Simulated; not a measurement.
## Angle-resolved view of bilayer GaS

How far below the vacuum do the levels of bilayer GaS lie, and where along the normal do they sit?

Main program and level: unnamed code; DFT, PBEsol, plane-wave PAW, default files, scalar-relativistic, in the first sound run; inputs show where later runs differ.

## Step 1: The starting structure

Symmetry: P6_3/mmc, No. 194, hexagonal system. Conventional cell: a = 3.585 Å, b = 3.585 Å, c = 15.500 Å, α = 90.00°, β = 90.00°, γ = 120.00°. Ga has 3 S at 2.34 Å and 1 Ga at 2.48 Å nearest. Nearest to S lie 3 Ga at 2.34 Å. Farther neighbours and most contacts between anions are not listed.

## Step 2: The crystal that the slab is cut from

The crystal itself, as given and without relaxation, is the reference for what the surface changes.

input.yaml reads:

```yaml
crystal:
  lattice:
    - [3.585, 0.0, 0.0]
    - [-1.7925, 3.1047010726, 0.0]
    - [0.0, 0.0, 15.5]
  atoms:
    - { symbol: Ga, position: [0.6666666667, 0.3333333333, 0.83] }
    - { symbol: Ga, position: [0.3333333333, 0.6666666667, 0.33] }
    - { symbol: Ga, position: [0.6666666667, 0.3333333333, 0.67] }
    - { symbol: Ga, position: [0.3333333333, 0.6666666667, 0.17] }
    - { symbol: S, position: [0.6666666667, 0.3333333333, 0.4] }
    - { symbol: S, position: [0.3333333333, 0.6666666667, 0.9] }
    - { symbol: S, position: [0.6666666667, 0.3333333333, 0.1] }
    - { symbol: S, position: [0.3333333333, 0.6666666667, 0.6] }
kpoints:
  mp_grid: { grid: [12, 12, 2] }
scf:
  occupations: { method: fermi_dirac, width: 0.02 }
  n_extra_bands: 12
hamiltonian:
  xc: pbesol
  pseudopotentials: { kind: paw }
output:
  forces: true
  stress: true
  efg: { contact_densities: true }
  dos:
    projected: true
    de: 0.05
    e_range: [-30, 12]
    nscf_kmesh: { grid: [12, 12, 4] }
```

Started as:

```
> dft run input.yaml --threads 4 --pin off --max-ram 10240MiB --backend cpu --events-out ev --progress --plain --runs-dir out
```

Planned after this: relaxation; bands by layer; with spin–orbit coupling; other settings. Settings of the main run: cutoff 420 eV, 12×12×1 k-mesh, Fermi-Dirac occupations, smearing width 0.02 eV, photon energies (21.2, 150, 1486.7, 5414.7) eV, gaussian fwhm 0.3 eV, lorentzian fwhm at zero 0.2 eV, lorentzian slope 0.03 eV per eV, sample temperature 20 K, light unpolarised, analyser angle 45 deg from the beam (unpolarised) or the polarisation (linear), emission gaussian fwhm 0.5 eV, emission angle 30 deg from the normal, DOS method Gaussian, spectral half width 0.05 eV, supercell matrix ([1, 0, 0], [0, 1, 0], [0, 0, 1]), primitive lattice ([3.585, 0.0, 0.0], [-1.7925, 3.104701, 0.0], [0.0, 0.0, 27.4]) Å, paw.

Before running: what should come out for the ionisation potential and electron affinity (Kohn–Sham)?

The most electronegative element, S, holds 74 % of the projected states in the top 2.5 eV of the filled bands, while the other elements hold 62 % at the bottom of the empty ones. The valence top of bilayer GaS lies 5.83 eV below the vacuum and the lowest empty level 3.99 eV without spin–orbit coupling (5.83 and 3.99 eV with it). The gap on the path is indirect, from a point between K and Γ to M; with spin–orbit coupling it is indirect, from a point between K and Γ to M, 1.83 eV.

```
ionisation potential          : 5.83 eV
electron affinity (Kohn–Sham) : 3.99 eV
```

The scalar-relativistic gap is 0.37 eV wider than in the crystal as given, the usual direction, since the bands that disperse along the stacking narrow in few sheets; relaxation of the sheet may add to it. At 21.2 eV the valence spectrum has its highest listed peaks within 10.6 eV at 0.7 eV (S 3p), 2.3 eV (S 3p) and 6.3 eV (S 3p). At 1486.7 eV the valence spectrum has its highest listed peaks within 13 eV at 2.3 eV (S 3p), 3.9 eV (S 3p), 6.4 eV (mixed, Ga 4s leading) and 12.3 eV (mixed, S 3s leading), and the deeper Ga 3d line at 14.5 eV is higher still (without the spin–orbit splitting that a measurement shows). The shell named is the one with most of the intensity, cross sections included, not always the one with most states there. In the main run, from 1486.7 eV towards hard X-rays the S 3s share grows by 17 points, as its cross section falls more slowly with photon energy than those of the shells it gains on. With spin-orbit coupling on, the ionisation potential stays within 0.02 eV. The in-plane lattice is the parent's, not this functional's own, and band edges are sensitive to such strain. Semilocal functionals put filled localised shells such as Ga 3d too near the top of the filled states. In the run with a shifted k-mesh the zero is that mesh's highest filled level, which can lie under the true valence top, so its peaks and gap are displaced by that amount. The affinity uses the Kohn–Sham gap, which is too small, so the true affinity is lower and the true ionisation potential usually higher.

Measured cost of this study's runs, whether or not they are used above (GaS, 8 atoms, cutoff 420 eV), all on 4 threads of Arm Neoverse V1, shared host:

| run | level | k-mesh | dense mesh | wall time |
| --- | --- | --- | --- | --- |
| SCF, fields at the nuclei and DOS | PBEsol | 12×12×2 | 12×12×4 | 12 s |
| relaxation of atoms | PBEsol+D3(BJ) | 6×6×1 | – | 6.5 s |
| SCF, states at listed k-points, fields at the nuclei and DOS | PBEsol | 12×12×1 | – | 14 s |
| SCF and bands | PBEsol, spin-orbit | 12×12×1 | – | 4.6 min |
| SCF and DOS (altered settings) | PBEsol | 12×12×1 | – | 11 s |

[Logs are printed without paths, hosts, clocks, repeated set-up lines and the standing remarks that a program may print on its own settings, such as how far it seeks lower states.]

[Hosts, paths, dates, database ids (printed as entryN), source tags and the programs' standing remarks are cut or masked in the printed files.]

[Maps of the electrostatic potential energy from the program leave out the sawtooth potential of an applied field or a dipole correction, so their vacuum need not be flat; work functions include it.]
